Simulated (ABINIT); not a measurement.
# Beyond one shot: RbBr (Fm-3m)

Aim: iterate the self-energy on RbBr (Fm-3m) and follow the gap from cycle to cycle.

Calculated with ABINIT 10.8.3; PBE and many-body steps on it, plane waves.

This is a report of a sequence of runs, with most program output left out.

The database entry behind the starting cell differs from later determinations by our own check (about 0.5 % short), so it need not match the best structure at ambient conditions.

### 1. Starting point

The structure is cubic, space group Fm-3m (No. 225). The conventional cell has a = 6.854 Å, b = 6.854 Å, c = 6.854 Å, α = 90.00°, β = 90.00°, γ = 90.00°. Nearest to Rb lie 6 Br at 3.43 Å. Nearest to Br lie 6 Rb at 3.43 Å. Farther neighbours and most contacts between anions are not listed.

The cell and positions come from the Crystallography Open Database and are kept as given unless a step says otherwise.

### 2. Empty states on the mesh, 4×4×4 mesh, 69 bands

This step: ABINIT 10.8.3; DFT, PBE, plane waves, norm-conserving pseudopotentials.

The sums over transitions need many empty states on a uniform mesh; this step solves for them.

Contents of run.abi:

```
acell 3*1.0 Angstrom
rprim 
  0.000000000000 3.427000000000 3.427000000000
  3.427000000000 0.000000000000 3.427000000000
  3.427000000000 3.427000000000 -0.000000000000
ntypat 2
znucl 37 35
natom 2
typat 1 2
xred 
  0.000000000000 0.000000000000 0.000000000000
  0.500000000000 0.500000000000 0.500000000000
pp_dirpath "pseudos"
pseudos "Rb.upf, Br.upf"
ecut 19
ngkpt 4 4 4
nshiftk 1
shiftk 0 0 0
kptopt 1
chksymbreak 0
irdden 1
istwfk *1
nband 69
prtvol 0
optdriver 6
gwr_task "HDIAGO"
paral_kgb 0
occopt 1
indata_prefix "in"
outdata_prefix "out"
tmpdata_prefix "tmp"
```

Command:

```sh
$ OMP_NUM_THREADS=1 mpirun -n 4 abinit run.abi > log
```

Elapsed: 14 s, on 4 MPI ranks of Arm Neoverse V2, shared host; peak memory 1.3 GiB.

This step gave:

```yaml
gap: 4.364 eV
k_of_the_valence_top: 0, 0, 0
k_of_the_conduction_bottom: 0, 0, 0
least_direct_gap: 4.364 eV
k_points_computed: 8
lowest_point_of_the_top_converged_band_above_the_valence_top: 38.05 eV
```

On this mesh the gap is 4.364 eV.

The density comes from a self-consistent run that is not shown.

### 3. Screening, 4×4×4 mesh, 61 bands, screening to 106.1 eV

The RPA dielectric matrix is built and inverted for each q.

This step: RPA screening on PBE, plane waves, norm-conserving pseudopotentials.

run.abi, as its differences from that of step 2:

```diff
@@ -20,10 +20,11 @@
 chksymbreak 0
-irdden 1
 istwfk *1
-nband 69
-prtvol 0
-optdriver 6
-gwr_task "HDIAGO"
-paral_kgb 0
 occopt 1
+irdwfk 1
+optdriver 3
+nband 61
+ecuteps 3.9
+inclvkb 2
+awtr 1
+symchi 1
 indata_prefix "in"
```

Run time: 6.3 s. Hardware: 4 MPI ranks; peak memory 0.53 GiB; 25 s of CPU time.

Numbers from this step:

| Property | Result |
| --- | --- |
| ε∞ with local fields, on this mesh, along the program's q direction | 2.365 |
| the same without local fields | 2.842 |
| plasma frequency | 16.56 eV |
| plane waves in the screening matrix | 181 |

Local fields lower ε∞ by 17 %.

### 4. G0W0

The self-energy is evaluated for the states that the input lists, and the levels follow from it, in one-shot runs by the linearised quasiparticle equation.

This step: G0W0 on PBE, plane waves, norm-conserving pseudopotentials.

run.abi, as its differences from that of step 3:

```diff
@@ -23,8 +23,15 @@
 irdwfk 1
-optdriver 3
+optdriver 4
 nband 61
+gwcalctyp 0
+ecutsigx 19
+symsigma 1
+nkptgw 1
+kptgw 
+  0.0000000000 0.0000000000 0.0000000000
+bdgw 
+  6 12
 ecuteps 3.9
-inclvkb 2
-awtr 1
-symchi 1
+irdscr 1
+ppmodel 1
 indata_prefix "in"
```

The job ended after 3.2 s (4 MPI ranks; peak memory 0.54 GiB; 12 s of CPU time).

Numbers from this step:

```yaml
g0w0_gap_on_the_points_computed: 6.539 eV
starting_gap_on_the_mesh: 4.364 eV
k_of_the_valence_top: 0, 0, 0
k_of_the_conduction_bottom: 0, 0, 0
z_at_the_valence_top: 0.817
z_at_the_conduction_bottom: 0.87
least_direct_g0w0_gap_on_the_computed_points: 6.539 eV
```

The gap on the mesh goes from 4.36 eV to 6.54 eV, a correction of +2.18 eV.

### 5. evGW0, cycle 1

This step: evGW0 on PBE, plane waves, norm-conserving pseudopotentials.

run.abi, as its differences from that of step 4:

```diff
@@ -25,10 +25,24 @@
 nband 61
-gwcalctyp 0
+gwcalctyp 10
 ecutsigx 19
 symsigma 1
-nkptgw 1
+nkptgw 8
 kptgw 
   0.0000000000 0.0000000000 0.0000000000
+  0.2500000000 0.0000000000 0.0000000000
+  0.5000000000 0.0000000000 0.0000000000
+  0.2500000000 0.2500000000 0.0000000000
+  0.5000000000 0.2500000000 0.0000000000
+  -0.2500000000 0.2500000000 0.0000000000
+  0.5000000000 0.5000000000 0.0000000000
+  -0.2500000000 0.5000000000 0.2500000000
 bdgw 
-  6 12
+  1 15
+  1 15
+  1 15
+  1 15
+  1 15
+  1 15
+  1 15
+  1 15
 ecuteps 3.9
```

Wall time 51 s (4 MPI ranks); peak memory 0.89 GiB; 3.4 min of CPU time.

Numbers from this step:

* quasiparticle gap on the mesh: 6.971 eV
* gap of the density functional on the mesh: 4.364 eV
* k of the valence top: 0, 0, 0
* k of the conduction bottom: 0, 0, 0
* Z at the valence top: 0.817
* Z at the conduction bottom: 0.87
* least direct quasiparticle gap on the computed points: 6.971 eV

Against G0W0 in ABINIT (4×4×4 mesh, 61 bands, screening to 106.1 eV, Godby-Needs plasmon pole), the gap moves by +0.432 eV. This first cycle still uses the starting levels; it takes the full correction, at all points of the mesh, and its linearised value is 6.539 eV.

### 6. evGW0, cycle 2

The corrected levels of the last cycle go back in.

run.abi, as its differences from that of step 5:

```diff
@@ -50,2 +50,3 @@
 ppmodel 1
+irdqps 1
 indata_prefix "in"
```

Run time: 51 s. Hardware: 4 MPI ranks; peak memory 0.89 GiB; 3.4 min of CPU time.

This step gave:

```
quasiparticle gap on the mesh                         : 6.883 eV
gap of the density functional on the mesh             : 4.364 eV
k of the valence top                                  : 0, 0, 0
k of the conduction bottom                            : 0, 0, 0
least direct quasiparticle gap on the computed points : 6.883 eV
```

Against the cycle before, the gap moves by −0.088 eV.

### 7. evGW0, cycle 3

run.abi is that of step 6.

It took 51 s on 4 MPI ranks; peak memory 0.89 GiB.

Numbers from this step:

| Quantity | Value |
| --- | --- |
| quasiparticle gap on the mesh | 6.880 eV |
| gap of the density functional on the mesh | 4.364 eV |
| k of the valence top | 0, 0, 0 |
| k of the conduction bottom | 0, 0, 0 |
| least direct quasiparticle gap on the computed points | 6.880 eV |

Against the cycle before, the gap moves by −0.003 eV.

### 8. Screening, 4×4×4 mesh, 61 bands, screening to 106.1 eV

This step: RPA screening on PBE, plane waves, norm-conserving pseudopotentials.

Contents of run.abi:

```
acell 3*1.0 Angstrom
rprim 
  0.000000000000 3.427000000000 3.427000000000
  3.427000000000 0.000000000000 3.427000000000
  3.427000000000 3.427000000000 -0.000000000000
ntypat 2
znucl 37 35
natom 2
typat 1 2
xred 
  0.000000000000 0.000000000000 0.000000000000
  0.500000000000 0.500000000000 0.500000000000
pp_dirpath "pseudos"
pseudos "Rb.upf, Br.upf"
ecut 19
ngkpt 4 4 4
nshiftk 1
shiftk 0 0 0
kptopt 1
chksymbreak 0
istwfk *1
occopt 1
irdwfk 1
optdriver 3
nband 61
ecuteps 3.9
inclvkb 2
awtr 1
symchi 1
gwcalctyp 10
mbpt_sciss 2.740 eV
nqptdm 1
qptdm 
  0 0 0
indata_prefix "in"
outdata_prefix "out"
tmpdata_prefix "tmp"
```

Elapsed: 2.6 s, on 4 MPI ranks; peak memory 0.12 GiB; 10 s of CPU time.

This step gave:

```
ε∞ with local fields, on this mesh, along the program's q direction : 2.088
the same without local fields                                       : 2.424
plasma frequency                                                    : 16.56 eV
plane waves in the screening matrix                                 : 181
```

This screening uses the functional's bands under a rigid shift, the mean opening of the cycle before.

### 9. Screening, 4×4×4 mesh, 61 bands, screening to 106.1 eV

This step: RPA screening on PBE from quasiparticle energies, plane waves, norm-conserving pseudopotentials.

run.abi, as its differences from that of step 8:

```diff
@@ -29,7 +29,13 @@
 symchi 1
+irdqps 1
 gwcalctyp 10
-mbpt_sciss 2.740 eV
-nqptdm 1
+nqptdm 7
 qptdm 
-  0 0 0
+  0.2500000000 0.0000000000 0.0000000000
+  0.5000000000 0.0000000000 0.0000000000
+  0.2500000000 0.2500000000 0.0000000000
+  0.5000000000 0.2500000000 0.0000000000
+  -0.2500000000 0.2500000000 0.0000000000
+  0.5000000000 0.5000000000 0.0000000000
+  -0.2500000000 0.5000000000 0.2500000000
 indata_prefix "in"
```

Contents of mrgscr.stdin:

```
2
merged
q0_SCR
out_SCR
1
```

Command:

```sh
$ OMP_NUM_THREADS=1 mpirun -n 4 abinit run.abi > log; mrgscr < mrgscr.stdin
```

Wall time 5.6 s (4 MPI ranks); peak memory 0.5 GiB.

Numbers from this step:

```
plasma frequency                    : 16.56 eV
plane waves in the screening matrix : 181
```

This screening reads the quasiparticle levels of the cycle before.

### 10. evGW, cycle 1

This step: evGW on PBE, plane waves, norm-conserving pseudopotentials.

run.abi, as its differences from that of step 9:

```diff
@@ -23,12 +23,10 @@
 irdwfk 1
-optdriver 3
+optdriver 4
 nband 61
-ecuteps 3.9
-inclvkb 2
-awtr 1
-symchi 1
-irdqps 1
 gwcalctyp 10
-nqptdm 7
-qptdm 
+ecutsigx 19
+symsigma 1
+nkptgw 8
+kptgw 
+  0.0000000000 0.0000000000 0.0000000000
   0.2500000000 0.0000000000 0.0000000000
@@ -40,2 +38,15 @@
   -0.2500000000 0.5000000000 0.2500000000
+bdgw 
+  1 15
+  1 15
+  1 15
+  1 15
+  1 15
+  1 15
+  1 15
+  1 15
+ecuteps 3.9
+irdscr 1
+ppmodel 1
+irdqps 1
 indata_prefix "in"
```

Command:

```sh
$ OMP_NUM_THREADS=1 mpirun -n 4 abinit run.abi > log
```

The job ended after 51 s (4 MPI ranks; peak memory 0.89 GiB).

Numbers from this step:

| Quantity | Value |
| --- | --- |
| quasiparticle gap on the mesh | 7.392 eV |
| gap of the density functional on the mesh | 4.364 eV |
| k of the valence top | 0, 0, 0 |
| k of the conduction bottom | 0, 0, 0 |
| least direct quasiparticle gap on the computed points | 7.392 eV |

Against G0W0 in ABINIT (4×4×4 mesh, 61 bands, screening to 106.1 eV, Godby-Needs plasmon pole), the gap moves by +0.853 eV.

### 11. Screening, 4×4×4 mesh, 61 bands, screening to 106.1 eV

This step: RPA screening on PBE, plane waves, norm-conserving pseudopotentials.

Contents of run.abi:

```
acell 3*1.0 Angstrom
rprim 
  0.000000000000 3.427000000000 3.427000000000
  3.427000000000 0.000000000000 3.427000000000
  3.427000000000 3.427000000000 -0.000000000000
ntypat 2
znucl 37 35
natom 2
typat 1 2
xred 
  0.000000000000 0.000000000000 0.000000000000
  0.500000000000 0.500000000000 0.500000000000
pp_dirpath "pseudos"
pseudos "Rb.upf, Br.upf"
ecut 19
ngkpt 4 4 4
nshiftk 1
shiftk 0 0 0
kptopt 1
chksymbreak 0
istwfk *1
occopt 1
irdwfk 1
optdriver 3
nband 61
ecuteps 3.9
inclvkb 2
awtr 1
symchi 1
gwcalctyp 10
mbpt_sciss 3.275 eV
nqptdm 1
qptdm 
  0 0 0
indata_prefix "in"
outdata_prefix "out"
tmpdata_prefix "tmp"
```

Wall time 2.6 s (4 MPI ranks); peak memory 0.12 GiB.

Numbers from this step:

```yaml
eps_infinity_with_local_fields_on_this_mesh_along_the_program_s_q_direction: 2.049
the_same_without_local_fields: 2.365
plasma_frequency: 16.56 eV
plane_waves_in_the_screening_matrix: 181
```

This screening uses the functional's bands under a rigid shift, the mean opening of the cycle before.

### 12. Screening, 4×4×4 mesh, 61 bands, screening to 106.1 eV

This step: RPA screening on PBE from quasiparticle energies, plane waves, norm-conserving pseudopotentials.

run.abi, as its differences from that of step 11:

```diff
@@ -29,7 +29,13 @@
 symchi 1
+irdqps 1
 gwcalctyp 10
-mbpt_sciss 3.275 eV
-nqptdm 1
+nqptdm 7
 qptdm 
-  0 0 0
+  0.2500000000 0.0000000000 0.0000000000
+  0.5000000000 0.0000000000 0.0000000000
+  0.2500000000 0.2500000000 0.0000000000
+  0.5000000000 0.2500000000 0.0000000000
+  -0.2500000000 0.2500000000 0.0000000000
+  0.5000000000 0.5000000000 0.0000000000
+  -0.2500000000 0.5000000000 0.2500000000
 indata_prefix "in"
```

mrgscr.stdin is that of step 9.

Command:

```sh
$ OMP_NUM_THREADS=1 mpirun -n 4 abinit run.abi > log; mrgscr < mrgscr.stdin
```

The job ended after 5.6 s (4 MPI ranks; peak memory 0.5 GiB).

Numbers from this step:

```yaml
plasma_frequency: 16.56 eV
plane_waves_in_the_screening_matrix: 181
```

This screening reads the quasiparticle levels of the cycle before.

### 13. evGW, cycle 2

This step: evGW on PBE, plane waves, norm-conserving pseudopotentials.

run.abi, as its differences from that of step 12:

```diff
@@ -23,12 +23,10 @@
 irdwfk 1
-optdriver 3
+optdriver 4
 nband 61
-ecuteps 3.9
-inclvkb 2
-awtr 1
-symchi 1
-irdqps 1
 gwcalctyp 10
-nqptdm 7
-qptdm 
+ecutsigx 19
+symsigma 1
+nkptgw 8
+kptgw 
+  0.0000000000 0.0000000000 0.0000000000
   0.2500000000 0.0000000000 0.0000000000
@@ -40,2 +38,15 @@
   -0.2500000000 0.5000000000 0.2500000000
+bdgw 
+  1 15
+  1 15
+  1 15
+  1 15
+  1 15
+  1 15
+  1 15
+  1 15
+ecuteps 3.9
+irdscr 1
+ppmodel 1
+irdqps 1
 indata_prefix "in"
```

Command:

```sh
$ OMP_NUM_THREADS=1 mpirun -n 4 abinit run.abi > log
```

Elapsed: 52 s, on 4 MPI ranks; peak memory 0.89 GiB; 3.4 min of CPU time.

This step gave:

| Quantity | Value |
| --- | --- |
| quasiparticle gap on the mesh | 7.43 eV |
| gap of the density functional on the mesh | 4.364 eV |
| k of the valence top | 0, 0, 0 |
| k of the conduction bottom | 0, 0, 0 |
| least direct quasiparticle gap on the computed points | 7.43 eV |

Against the cycle before, the gap moves by +0.038 eV.

### 14. Screening, 4×4×4 mesh, 61 bands, screening to 106.1 eV

This step: RPA screening on PBE, plane waves, norm-conserving pseudopotentials.

Contents of run.abi:

```
acell 3*1.0 Angstrom
rprim 
  0.000000000000 3.427000000000 3.427000000000
  3.427000000000 0.000000000000 3.427000000000
  3.427000000000 3.427000000000 -0.000000000000
ntypat 2
znucl 37 35
natom 2
typat 1 2
xred 
  0.000000000000 0.000000000000 0.000000000000
  0.500000000000 0.500000000000 0.500000000000
pp_dirpath "pseudos"
pseudos "Rb.upf, Br.upf"
ecut 19
ngkpt 4 4 4
nshiftk 1
shiftk 0 0 0
kptopt 1
chksymbreak 0
istwfk *1
occopt 1
irdwfk 1
optdriver 3
nband 61
ecuteps 3.9
inclvkb 2
awtr 1
symchi 1
gwcalctyp 10
mbpt_sciss 3.315 eV
nqptdm 1
qptdm 
  0 0 0
indata_prefix "in"
outdata_prefix "out"
tmpdata_prefix "tmp"
```

It took 2.7 s on 4 MPI ranks; peak memory 0.13 GiB.

This step gave:

```yaml
eps_infinity_with_local_fields_on_this_mesh_along_the_program_s_q_direction: 2.046
the_same_without_local_fields: 2.361
plasma_frequency: 16.56 eV
plane_waves_in_the_screening_matrix: 181
```

This screening uses the functional's bands under a rigid shift, the mean opening of the cycle before.

### 15. Screening, 4×4×4 mesh, 61 bands, screening to 106.1 eV

This step: RPA screening on PBE from quasiparticle energies, plane waves, norm-conserving pseudopotentials.

run.abi, as its differences from that of step 14:

```diff
@@ -29,7 +29,13 @@
 symchi 1
+irdqps 1
 gwcalctyp 10
-mbpt_sciss 3.315 eV
-nqptdm 1
+nqptdm 7
 qptdm 
-  0 0 0
+  0.2500000000 0.0000000000 0.0000000000
+  0.5000000000 0.0000000000 0.0000000000
+  0.2500000000 0.2500000000 0.0000000000
+  0.5000000000 0.2500000000 0.0000000000
+  -0.2500000000 0.2500000000 0.0000000000
+  0.5000000000 0.5000000000 0.0000000000
+  -0.2500000000 0.5000000000 0.2500000000
 indata_prefix "in"
```

mrgscr.stdin is that of step 12.

Command:

```sh
$ OMP_NUM_THREADS=1 mpirun -n 4 abinit run.abi > log; mrgscr < mrgscr.stdin
```

Elapsed: 5.6 s, on 4 MPI ranks; peak memory 0.5 GiB; 22 s of CPU time.

Numbers from this step:

```
plasma frequency                    : 16.56 eV
plane waves in the screening matrix : 181
```

This screening reads the quasiparticle levels of the cycle before.

(Continued in part 2 of 2.)

[Paths, hosts, dates, memory and timing lines, banners, echoed tables and standing remarks are left out of the program output.]

[Logs are printed without paths, hosts, clocks, repeated set-up lines and the standing remarks that a program may print on its own settings, such as how far it seeks lower states.]

[Runs of the session that timed out or met a known fault of the program may be left out.]

[Hosts, paths, dates, database ids (printed as entryN), source tags and the programs' standing remarks are cut or masked in the printed files.]

[G0W0 gaps are taken among the corrected bands and points alone; a level outside them can change the order at an edge.]

[Where the unnamed code stands beside ABINIT at settings called matched, ABINIT's density can come from a denser mesh and the files from another edition; pairs whose starting gaps differed by over 0.03 eV were left out, so agreement reads better than it is.]
